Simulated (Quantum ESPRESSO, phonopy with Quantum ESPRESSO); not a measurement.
# CaF2 (Fm-3m): a volume series of phonon spectra, part 6 of 8

Which modes of CaF2 drive its thermal expansion?

Experimental results on record:
- heat capacity C_P per formula unit 68.7 J/mol/K near room temperature (given in “High-Throughput Prediction of Finite-Temperature Properties using the Quasi-Harmonic Approximation”, 2016, arXiv:1603.06924)

Quantum ESPRESSO 7.5; DFT LDA, scalar-relativistic, plane waves, GBRV ultrasoft pseudopotentials.

So far. Step 5 (Born charges and dielectric tensor): The Born charges sum to zero within 0.0088 e; the rest is removed before use. Acoustic frequencies in this log differ from zero by the error of the sum rule, which ph.x does not impose. Step 6 (Forces on a displaced cell): At this level the gap is 7.35 eV on the k-mesh of the self-consistent run, which can miss the band edges.

**8. Lattice dynamics at this volume, V/V0 1**

This step: DFT LDA, scalar-relativistic, plane waves, GBRV ultrasoft pseudopotentials (phonopy with Quantum ESPRESSO 4.10.0 / 7.5).

Elapsed: 1.9 min, on 8 threads of Arm Neoverse V2, shared host; 13 min of CPU time.

Numbers from this step:

```
point group                              : m-3m
highest frequency                        : 487.6 cm⁻¹
Debye temperature from the second moment : 525 K
lowest frequency on the path             : 0 cm⁻¹
zero-point energy                        : 0.1507 eV/cell
```

Phonopy, LO-TO term from ph.x's tensors. Phonon branches along the path, in cm⁻¹:

| point | branch 1 | branch 2 | branch 3 | branch 4 | branch 5 | branch 6 | branch 7 | branch 8 | branch 9 |
| --- | --- | --- | --- | --- | --- | --- | --- | --- | --- |
| Γ | 0 | 0 | 0 | 279 | 279 | 339 | 339 | 339 | 488 |
| halfway | 118 | 118 | 212 | 251 | 251 | 268 | 349 | 349 | 460 |
| X | 160 | 198 | 198 | 202 | 202 | 335 | 351 | 351 | 405 |
| halfway | 164 | 196 | 208 | 211 | 215 | 326 | 348 | 349 | 401 |
| U | 174 | 189 | 224 | 231 | 251 | 303 | 341 | 346 | 389 |
| jump to K | 174 | 189 | 224 | 231 | 251 | 303 | 341 | 346 | 389 |
| halfway | 131 | 131 | 206 | 250 | 299 | 301 | 317 | 347 | 433 |
| Γ | 0 | 0 | 0 | 279 | 279 | 339 | 339 | 339 | 488 |
| halfway | 106 | 106 | 177 | 281 | 281 | 325 | 325 | 328 | 447 |
| L | 146 | 146 | 276 | 294 | 294 | 302 | 302 | 350 | 354 |
| halfway | 171 | 195 | 220 | 249 | 294 | 304 | 305 | 362 | 370 |
| W | 180 | 191 | 214 | 259 | 259 | 300 | 300 | 374 | 376 |
| halfway | 168 | 198 | 206 | 219 | 231 | 318 | 336 | 357 | 396 |
| X | 160 | 198 | 198 | 202 | 202 | 335 | 351 | 351 | 405 |

The phonon branches as a text plot (rows in cm⁻¹):

```
    477 |*****                     ********
    457 |     **                 **        *
    437 |       ***             *           *
    416 |          **                        **
    396 |            ******   **               *            *****
    376 |                  ***                  *     ******
    356 |    ********************                ******     *****
    335 |****        *** ***     ************   *            ****
    315 |  **      **   **  *******          **** ****     ****
    295 |    *    *       ***********          **************
    274 |**** **           *****   ************ *****   **
    254 |    *****        * **  ***            *    *********
    234 |       ***      *******                     *      **
    213 |     **   ** ****      *            **       ** ********
    193 |         *********                           ***********
    173 |    *    ***  *******              *       **** ******
    152 |       **   **       ** **             ******         **
    132 |                       *          * ***
    112 |  ** **                 ****       *
     91 |    *                   **      ***
     71 |  **                      **
     51 | *                          *  ***
     30 | *                          *  *
     10 |*                            **
         Γ           X  U|K            Γ         L        W     X
```

Harmonic. Thermo, by row:

| T (K) | F_vib (meV/atom) | S (J/mol-atom/K) | C_V (J/mol-atom/K) |
| --- | --- | --- | --- |
| 0 | 50.22 | 0 | 0 |
| 50 | 50.15 | 0.588 | 1.91 |
| 100 | 49.08 | 4 | 8.98 |
| 150 | 45.77 | 8.82 | 14.75 |
| 200 | 39.95 | 13.58 | 18.21 |
| 250 | 31.78 | 17.89 | 20.27 |
| 300 | 21.5 | 21.7 | 21.54 |
| 350 | 9.36 | 25.09 | 22.36 |
| 400 | -4.44 | 28.11 | 22.93 |
| 450 | -19.73 | 30.84 | 23.33 |
| 500 | -36.36 | 33.31 | 23.62 |
| 550 | -54.22 | 35.58 | 23.84 |
| 600 | -73.2 | 37.66 | 24.01 |
| 650 | -93.22 | 39.59 | 24.15 |
| 700 | -114.2 | 41.38 | 24.25 |
| 750 | -136.1 | 43.06 | 24.34 |
| 800 | -158.8 | 44.63 | 24.41 |
| 850 | -182.3 | 46.11 | 24.47 |
| 900 | -206.6 | 47.51 | 24.52 |
| 950 | -231.6 | 48.84 | 24.56 |
| 1000 | -257.2 | 50.1 | 24.6 |

The modes has structure finer than the step of the table below, so its rows give means over 20 cm⁻¹, whole bins alone (the curve runs from -10 to 511 cm⁻¹). Peaks (cm⁻¹: height): Ca 163.6: 0.0155, 252.1: 0.0159, 294.7: 0.0209; F 183.3: 0.0238, 347.1: 0.0504.

Phonopy on the run's constants, 19x19x19 mesh, Gaussian sigma 3.7 cm⁻¹. Table of modes by wavenumber; means over each step; values in 1/cm⁻¹/cell:

| wavenumber (cm⁻¹) | Ca | F |
| --- | --- | --- |
| 0 | 1.1e-5 | 9.8e-6 |
| 20 | 9.4e-5 | 8.6e-5 |
| 40 | 3.7e-4 | 3.3e-4 |
| 60 | 8.0e-4 | 7.0e-4 |
| 80 | 0.00156 | 0.00131 |
| 100 | 0.00283 | 0.00221 |
| 120 | 0.00500 | 0.00353 |
| 140 | 0.00990 | 0.00590 |
| 160 | 0.0148 | 0.00991 |
| 180 | 0.0149 | 0.0201 |
| 200 | 0.00976 | 0.0161 |
| 220 | 0.00683 | 0.0155 |
| 240 | 0.0136 | 0.0225 |
| 260 | 0.0146 | 0.0248 |
| 280 | 0.0160 | 0.0237 |
| 300 | 0.0164 | 0.0239 |
| 320 | 0.00590 | 0.0248 |
| 340 | 0.00275 | 0.0402 |
| 360 | 0.00192 | 0.0275 |
| 380 | 0.00190 | 0.0145 |
| 400 | 0.00252 | 0.0104 |
| 420 | 0.00263 | 0.00553 |
| 440 | 0.00229 | 0.00342 |
| 460 | 0.00173 | 0.00216 |
| 480 | 8.0e-4 | 9.0e-4 |
| 500 | 1.6e-5 | 1.7e-5 |

No LO-TO term. Modes at Γ, with each element's share of the kinetic energy:

| mode | frequency (cm⁻¹) | symmetry | Ca % | F % |
| --- | --- | --- | --- | --- |
| 1 | 0.0 | T1u | 51 | 49 |
| 2 | 0.0 | T1u | 51 | 49 |
| 3 | 0.0 | T1u | 51 | 49 |
| 4 | 278.9 | T1u | 49 | 51 |
| 5 | 278.9 | T1u | 49 | 51 |
| 6 | 278.9 | T1u | 49 | 51 |
| 7 | 339.2 | T2g | 0 | 100 |
| 8 | 339.2 | T2g | 0 | 100 |
| 9 | 339.2 | T2g | 0 | 100 |

Displacements in mode 4 (278.9 cm⁻¹), the largest set to 1:
```
Ca1  0.06 -0.06  0.95
F2  -0.06  0.06 -1.00
F3  -0.06  0.06 -1.00
```

Displacements in mode 8 (339.2 cm⁻¹), the largest set to 1:
```
Ca1  0.00  0.00  0.00
F2  -1.00  0.31 -0.13
F3   1.00 -0.31  0.13
```

No mode is imaginary beyond numerical noise along the path.

The time given is that of the 2 pw.x runs on displaced cells behind this step.

**9. Self-consistent run, V/V0 1.015**

A tight ground state at this cell gives the energy of this member; its pressure is the stress at this cutoff, which can carry an offset from the finite basis.

This step: DFT LDA, scalar-relativistic, plane waves, GBRV ultrasoft pseudopotentials (Quantum ESPRESSO 7.5).

System of this step: CaF2. It takes space group Fm-3m (No. 225, cubic). The conventional cell has a = 5.353 Å, b = 5.353 Å, c = 5.353 Å, α = 90.00°, β = 90.00°, γ = 90.00°. Nearest to Ca lie 8 F at 2.32 Å. Nearest to F lie 4 Ca at 2.32 Å. Farther neighbours and most contacts between anions are not listed.

Input file scf.in:

```
&control
   calculation = 'scf'
   prefix = 'x'
   outdir = './tmp'
   pseudo_dir = './pseudo'
   tprnfor = .true.
   tstress = .true.
/
&system
   ibrav = 0
   nat = 3
   ntyp = 2
   ecutwfc = 45.0
   ecutrho = 270.0
   occupations = 'fixed'
   nbnd = 14
/
&electrons
   conv_thr = 1.0d-12
   mixing_beta = 0.7
   electron_maxstep = 100
/
ATOMIC_SPECIES
 Ca     40.0780  Ca.upf
 F      18.9984  F.upf
CELL_PARAMETERS angstrom
     0.000000000    2.676282770    2.676282770
     2.676282770    0.000000000    2.676282770
     2.676282770    2.676282770    0.000000000
ATOMIC_POSITIONS crystal
 Ca     0.000000000   0.000000000   0.000000000
 F      0.250000000   0.250000000   0.250000000
 F      0.750000000   0.750000000   0.750000000
K_POINTS automatic
 4 4 4 0 0 0
```

The run is started by

```sh
OMP_NUM_THREADS=1 mpirun -n 8 pw.x -nk 8 -in scf.in > scf.out
```

Log:

```text
[banner, memory and clock lines left out]
Program PWSCF v.7.5

     Message from routine setup:
     using ibrav=0 with symmetry is DISCOURAGED, use correct ibrav instead

     G-vector sticks info

     bravais-lattice index     =            0
     lattice parameter (alat)  =       7.1523  a.u.
     unit-cell volume          =     258.7156 (a.u.)^3
     number of atoms/cell      =            3
     number of atomic types    =            2
     number of electrons       =        24.00
[...]
atom    3 type  2   force =     0.00000000    0.00000000    0.00000000

     Total force =     0.000000     Total SCF correction =     0.000000

     Computing stress (Cartesian axis) and pressure

          total   stress  (Ry/bohr**3)                   (kbar)     P=      -14.71
[...]
0.00000000  -0.00009997   0.00000000            0.00      -14.71        0.00
   0.00000000   0.00000000  -0.00009997            0.00        0.00      -14.71

     XML data file, charge density, pseudopotentials, collected wavefunctions
[key lines of the parts left out:]
!    total energy              =    -172.59418090 Ry
convergence has been achieved in  11 iterations
```

Run time: 1.4 s. Hardware: 8 MPI ranks; 10 s of CPU time.

At this level the gap is 7.26 eV on the k-mesh of the self-consistent run, which can miss the band edges.

**10. Zone-centre response**

In a polar crystal the Born charges and ε∞ give the long-range dipole term that a finite supercell misses. They are those of this k-mesh and were not tested on a denser one; where the gap is small they converge slowly, and the LO modes with them.

Input file ph.in:

```
phonons
&inputph
   prefix = 'x'
   outdir = './tmp'
   fildyn = 'x.dyn'
   tr2_ph = 1.0d-18
   epsil = .true.
/
0.000000000 0.000000000 0.000000000
```

scf.in is that of step 9.

The run is started by

```sh
OMP_NUM_THREADS=1 mpirun -n 8 ph.x -nk 8 -in ph.in > ph.out
```

Log:

```text
[banner, memory and clock lines left out]
Program PHONON v.7.5

     ./tmp/x.save/

     IMPORTANT: XC functional enforced from input :
     Exchange-correlation= PZ
                           (   1   1   0   0   0   0   0)
     Any further DFT definition will be discarded
     Please, verify this is what you really want

     G-vector sticks info

     Check: negative core charge=   -0.000002
     Reading collected, re-writing distributed wavefunctions in ./tmp/

     Number and degeneracy of irreps per q-point
       N         xq(1)         xq(2)         xq(3)   N irreps
[...]
freq (    1) =      -0.413407 [THz] =     -13.789783 [cm-1]
     freq (    2) =      -0.413407 [THz] =     -13.789783 [cm-1]
     freq (    3) =      -0.413407 [THz] =     -13.789783 [cm-1]
[...]
freq (    8) =       9.907074 [THz] =     330.464402 [cm-1]
     freq (    9) =       9.907074 [THz] =     330.464402 [cm-1]
 **************************************************************************

     Mode symmetry, O_h (m-3m)  point group:

     freq (   1-   3) =        -13.8  [cm-1]   --> T_1u G_15  G_4- I
     freq (   4-   6) =        267.7  [cm-1]   --> T_1u G_15  G_4- I
     freq (   7-   9) =        330.5  [cm-1]   --> T_2g G_25' G_5+ R
```

It took 17 s on 8 MPI ranks.

ε∞:

```
2.35 0.00 0.00
0.00 2.35 0.00
0.00 0.00 2.35
```

The Born charges sum to zero within 0.0087 e; the rest is removed before use. Acoustic frequencies in this log differ from zero by the error of the sum rule, which ph.x does not impose.

**11. A displaced supercell**

One atom (for the harmonic constants) or a pair of atoms (for the cubic ones) is moved by a few hundredths of an ångström; the forces on all atoms give a column of force constants. The threshold is tight because the forces are small.

System of this step: CaF2. Symmetry: Imm2, No. 44, orthorhombic system. Conventional cell: a = 7.570 Å, b = 10.705 Å, c = 7.570 Å, α = 90.00°, β = 90.00°, γ = 90.00°. Nearest to Ca lie 8 F at 2.30 to 2.33 Å. Ca has 8 F at 2.32 Å nearest. Nearest to Ca lie 8 F at 2.32 Å. Nearest to F lie 4 Ca at 2.30 to 2.32 Å. Farther neighbours and most contacts between anions are not listed.

Input file disp-00001.in:

```
&control
   calculation = 'scf'
   prefix = 'x'
   outdir = './tmp'
   pseudo_dir = './pseudo'
   tprnfor = .true.
   disk_io = 'none'
/
&system
   ibrav = 0
   nat = 24
   ntyp = 2
   ecutwfc = 45.0
   ecutrho = 270.0
   occupations = 'fixed'
   nbnd = 98
/
&electrons
   conv_thr = 1.0d-11
   mixing_beta = 0.7
   electron_maxstep = 100
/
ATOMIC_SPECIES
 Ca     40.0780  Ca.upf
 F      18.9984  F.upf
CELL_PARAMETERS angstrom
     0.000000000    5.352565539    5.352565539
     5.352565539    0.000000000    5.352565539
     5.352565539    5.352565539    0.000000000
ATOMIC_POSITIONS crystal
 Ca     0.002642123   0.000000000   0.000000000
 Ca     0.500000000   0.000000000   0.000000000
 Ca     0.000000000   0.500000000   0.000000000
 Ca     0.500000000   0.500000000   0.000000000
 Ca     0.000000000   0.000000000   0.500000000
 Ca     0.500000000   0.000000000   0.500000000
 Ca     0.000000000   0.500000000   0.500000000
 Ca     0.500000000   0.500000000   0.500000000
 F      0.125000000   0.125000000   0.125000000
 F      0.625000000   0.125000000   0.125000000
 F      0.125000000   0.625000000   0.125000000
 F      0.625000000   0.625000000   0.125000000
 F      0.125000000   0.125000000   0.625000000
 F      0.625000000   0.125000000   0.625000000
 F      0.125000000   0.625000000   0.625000000
 F      0.625000000   0.625000000   0.625000000
 F      0.375000000   0.375000000   0.375000000
 F      0.875000000   0.375000000   0.375000000
 F      0.375000000   0.875000000   0.375000000
 F      0.875000000   0.875000000   0.375000000
 F      0.375000000   0.375000000   0.875000000
 F      0.875000000   0.375000000   0.875000000
 F      0.375000000   0.875000000   0.875000000
 F      0.875000000   0.875000000   0.875000000
K_POINTS automatic
 3 3 3 0 0 0
```

The run is started by

```sh
OMP_NUM_THREADS=1 mpirun -n 4 pw.x -nk 4 -in disp-00001.in > disp-00001.out
```

Log:

```text
[banner, memory and clock lines left out]
Program PWSCF v.7.5

     Message from routine setup:
     using ibrav=0 with symmetry is DISCOURAGED, use correct ibrav instead

     G-vector sticks info

     bravais-lattice index     =            0
     lattice parameter (alat)  =      14.3046  a.u.
     unit-cell volume          =    2069.7247 (a.u.)^3
     number of atoms/cell      =           24
     number of atomic types    =            2
     number of electrons       =       192.00
[...]
atom    1 type  1   force =    -0.00000000   -0.00471209   -0.00471209
     atom    2 type  1   force =    -0.00000000    0.00161313    0.00161313
     atom    3 type  1   force =     0.00087282   -0.00057283    0.00074016
[...]
atom   23 type  2   force =    -0.00025228    0.00059697    0.00059697
     atom   24 type  2   force =     0.00015883    0.00050078    0.00050078

     Total force =     0.007756     Total SCF correction =     0.000001
     Message from routine punch:
     Nothing written, as per user request (disk_io='none')
[key lines of the parts left out:]
!    total energy              =   -1380.75339184 Ry
convergence has been achieved in  14 iterations
```

Wall time 83 s (4 MPI ranks); 5.5 min of CPU time.

**12. Phonons, V/V0 1.015**

This step: DFT LDA, scalar-relativistic, plane waves, GBRV ultrasoft pseudopotentials (phonopy with Quantum ESPRESSO 4.10.0 / 7.5).

The job ended after 1.9 min (8 threads; 13 min of CPU time).

Phonopy, LO-TO term from ph.x's tensors. Phonon branches along the path, in cm⁻¹:

| point | branch 1 | branch 2 | branch 3 | branch 4 | branch 5 | branch 6 | branch 7 | branch 8 | branch 9 |
| --- | --- | --- | --- | --- | --- | --- | --- | --- | --- |
| Γ | 0 | 0 | 0 | 268 | 268 | 331 | 331 | 331 | 479 |
| halfway | 115 | 115 | 208 | 242 | 242 | 260 | 339 | 339 | 452 |
| X | 151 | 194 | 194 | 195 | 195 | 329 | 341 | 341 | 398 |
| halfway | 156 | 193 | 200 | 203 | 211 | 320 | 338 | 340 | 393 |
| U | 166 | 186 | 216 | 224 | 245 | 296 | 331 | 338 | 381 |
| jump to K | 166 | 186 | 216 | 224 | 245 | 296 | 331 | 338 | 381 |
| halfway | 128 | 130 | 200 | 242 | 290 | 291 | 307 | 339 | 426 |
| Γ | 0 | 0 | 0 | 268 | 268 | 331 | 331 | 331 | 479 |
| halfway | 104 | 104 | 171 | 271 | 271 | 317 | 317 | 321 | 439 |
| L | 145 | 145 | 265 | 286 | 286 | 292 | 292 | 342 | 351 |
| halfway | 168 | 192 | 212 | 241 | 284 | 294 | 298 | 355 | 362 |
| W | 172 | 183 | 209 | 257 | 257 | 289 | 289 | 365 | 368 |
| halfway | 160 | 190 | 202 | 215 | 223 | 311 | 326 | 348 | 388 |
| X | 151 | 194 | 194 | 195 | 195 | 329 | 341 | 341 | 398 |

The phonon branches as a text plot (rows in cm⁻¹):

```
    469 |*****                     ********
    449 |     **                 **        *
    429 |       ***             *           *
    409 |          **                        **
    389 |            ******   **               *             ****
    369 |                  ***                  *     *******
    349 |       *******    *****                 *******    *****
    330 |*******     *******    *************   *            ****
    310 |  **      **   **  *******         ****    **      ***
    290 |    *    *       *   *****             *************
    270 |**** **           *****   ************* ****   **
    250 |    *****        * **  *****           * ***********
    230 |       ***      *******               *     *      **
    210 |     **   **  ****     *            **       *  *******
    190 |         *  ******                           ***********
    170 |    *    ***    *****              *       **** ****
    150 |            ****     ** **             ******       ****
    130 |       **              *          * ***
    110 |  ** **                 ****       *
     90 |    *                   **      ***
     70 |                          **
     50 | ***                        *  ***
     30 | *                          *  *
     10 |*                            **
         Γ           X  U|K            Γ         L        W     X
```

No mode is imaginary beyond numerical noise along the path. The highest zone-centre mode (no LO–TO term) moved by -2.4 % for a volume change of +1.5 %.

The time given is that of the 2 pw.x runs on displaced cells behind this step.

**13. Ground state at this cell, V/V0 0.985**

A tight ground state at this cell gives the energy of this member; its pressure is the stress at this cutoff, which can carry an offset from the finite basis.

This step: DFT LDA, scalar-relativistic, plane waves, GBRV ultrasoft pseudopotentials (Quantum ESPRESSO 7.5).

System of this step: CaF2. It takes space group Fm-3m (No. 225, cubic). The conventional cell has a = 5.299 Å, b = 5.299 Å, c = 5.299 Å, α = 90.00°, β = 90.00°, γ = 90.00°. Nearest to Ca lie 8 F at 2.29 Å. Nearest to F lie 4 Ca at 2.29 Å. Farther neighbours and most contacts between anions are not listed.

Edit scf.in of step 10 so:

```diff
@@ -26,5 +26,5 @@
 CELL_PARAMETERS angstrom
-     0.000000000    2.676282770    2.676282770
-     2.676282770    0.000000000    2.676282770
-     2.676282770    2.676282770    0.000000000
+     0.000000000    2.649651324    2.649651324
+     2.649651324    0.000000000    2.649651324
+     2.649651324    2.649651324    0.000000000
 ATOMIC_POSITIONS crystal
```

The run is started by

```sh
OMP_NUM_THREADS=1 mpirun -n 8 pw.x -nk 8 -in scf.in > scf.out
```

Log:

```text
[banner, memory and clock lines left out]
Program PWSCF v.7.5

     Message from routine setup:
     using ibrav=0 with symmetry is DISCOURAGED, use correct ibrav instead

     G-vector sticks info

     bravais-lattice index     =            0
     lattice parameter (alat)  =       7.0811  a.u.
     unit-cell volume          =     251.0688 (a.u.)^3
     number of atoms/cell      =            3
     number of atomic types    =            2
     number of electrons       =        24.00
[...]
atom    3 type  2   force =    -0.00000000    0.00000000   -0.00000000

     Total force =     0.000000     Total SCF correction =     0.000000

     Computing stress (Cartesian axis) and pressure

          total   stress  (Ry/bohr**3)                   (kbar)     P=       15.80
[...]
0.00000000   0.00010743   0.00000000            0.00       15.80        0.00
   0.00000000   0.00000000   0.00010743            0.00        0.00       15.80

     XML data file, charge density, pseudopotentials, collected wavefunctions
[key lines of the parts left out:]
!    total energy              =    -172.59415255 Ry
convergence has been achieved in  11 iterations
```

The job ended after 1.4 s (8 MPI ranks).

The run ends at a pressure of 1.58 GPa.

**14. Zone-centre response**

In a polar crystal the Born charges and ε∞ give the long-range dipole term that a finite supercell misses. They are those of this k-mesh and were not tested on a denser one; where the gap is small they converge slowly, and the LO modes with them.

ph.in is that of step 10.

scf.in is that of step 13.

The run is started by

```sh
OMP_NUM_THREADS=1 mpirun -n 8 ph.x -nk 8 -in ph.in > ph.out
```

Log:

```text
[banner, memory and clock lines left out]
Program PHONON v.7.5

     ./tmp/x.save/

     IMPORTANT: XC functional enforced from input :
     Exchange-correlation= PZ
                           (   1   1   0   0   0   0   0)
     Any further DFT definition will be discarded
     Please, verify this is what you really want

     G-vector sticks info

     Check: negative core charge=   -0.000002
     Reading collected, re-writing distributed wavefunctions in ./tmp/

     Number and degeneracy of irreps per q-point
       N         xq(1)         xq(2)         xq(3)   N irreps
[...]
freq (    1) =      -0.322985 [THz] =     -10.773620 [cm-1]
     freq (    2) =      -0.322985 [THz] =     -10.773620 [cm-1]
     freq (    3) =      -0.322985 [THz] =     -10.773620 [cm-1]
[...]
freq (    8) =      10.412909 [THz] =     347.337251 [cm-1]
     freq (    9) =      10.412909 [THz] =     347.337251 [cm-1]
 **************************************************************************

     Mode symmetry, O_h (m-3m)  point group:

     freq (   1-   3) =        -10.8  [cm-1]   --> T_1u G_15  G_4- I
     freq (   4-   6) =        289.3  [cm-1]   --> T_1u G_15  G_4- I
     freq (   7-   9) =        347.3  [cm-1]   --> T_2g G_25' G_5+ R
```

It took 17 s on 8 MPI ranks; 2.3 min of CPU time.

ε∞:

```
2.37 0.00 0.00
0.00 2.37 0.00
0.00 0.00 2.37
```

The Born charges sum to zero within 0.0087 e; the rest is removed before use. Acoustic frequencies in this log differ from zero by the error of the sum rule, which ph.x does not impose.

[end of part 6 of 8]

[Logs are printed without paths, hosts, clocks, repeated set-up lines and the standing remarks that a program may print on its own settings, such as how far it seeks lower states.]

[Hosts, paths, dates, database ids (printed as entryN), source tags and the programs' standing remarks are cut or masked in the printed files.]

[A step with changed settings may run another functional than the one named; its input shows which.]

[Of the runs on displaced cells, only some may be shown.]
